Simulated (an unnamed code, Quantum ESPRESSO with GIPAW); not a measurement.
# K2CO3: working out the 17O quadrupolar coupling

A plane-wave PAW calculation (PBE, the unnamed code) gives this electric field gradient, in 10²¹ V/m² and Cartesian axes, at one O site of K2CO3 (atom 5; bound to CK5; site symmetry 1):

```
      4.7063       -8.9651       -0.9829
     -8.9651       -6.0594        2.6335
     -0.9829        2.6335        1.3531
```

17O has spin 5/2, Q = -0.02558 barn and |γ|/2π = 5.7742 MHz/T. The cell is the C2/c form of a database entry, static and at 0 K. 

**Task.** Find C_Q, η_Q and ν_Q, and the shift and width of the central transition under fast MAS at 14.1 T and 16.4 T.

1. The tensor is symmetric and traceless. Its eigenvalues, ordered by size, are V_xx = 1.0875, V_yy = 10.3069 and V_zz = -11.3943.

2. η_Q = (V_xx − V_yy)/V_zz = 0.809.

3. C_Q = eQV_zz/h. One unit of 10²¹ V/m² with one barn gives 24.18 MHz, so C_Q = 24.18 × −0.02558 × −11.3943 = 7.048 MHz. A spectrum shows its size, not its sign.

4. ν_Q = 3C_Q/[2I(2I−1)] = 1.057 MHz in size, and P_Q = |C_Q|√(1 + η²/3) = 7.779 MHz.

5. The resonances lie at ν0 = 81.42 and 94.70 MHz, so ν_Q/ν0 is 0.013 at most and second order holds. The centre of gravity moves by δ_Q = −(3/40)(P_Q/ν0)² F × 10⁶ ppm, with F = [I(I+1) − 3/4]/[I²(2I−1)²] = 0.08: -54.8 ppm at 14.1 T and -40.5 ppm at 16.4 T.

6. Summing the second-order term over orientations gives a full width of 124 ppm (10 kHz) and 91.7 ppm (8.7 kHz). In ppm both fall as 1/B²: (14.1/16.4)² = 0.739. The spinning rate must pass the static width for this shape to show cleanly.

Run time: 2.3 s on 4 threads of Arm Neoverse V2, shared host (unnamed code, SCF and fields at the nuclei, PBE, K2CO3, 12 atoms, k-mesh 4×4×3, cutoff 420 eV).

[Banner, clock, file and message-heading lines were taken out of the pw.x and gipaw.x logs.]

[Logs are printed without paths, hosts, clocks, repeated set-up lines and the standing remarks that a program may print on its own settings, such as how far it seeks lower states.]

[Hosts, paths, dates, database ids (printed as entryN), source tags and the programs' standing remarks are cut or masked in the printed files.]

[This study's Quantum ESPRESSO runs used a patched development version (8.0dev).]
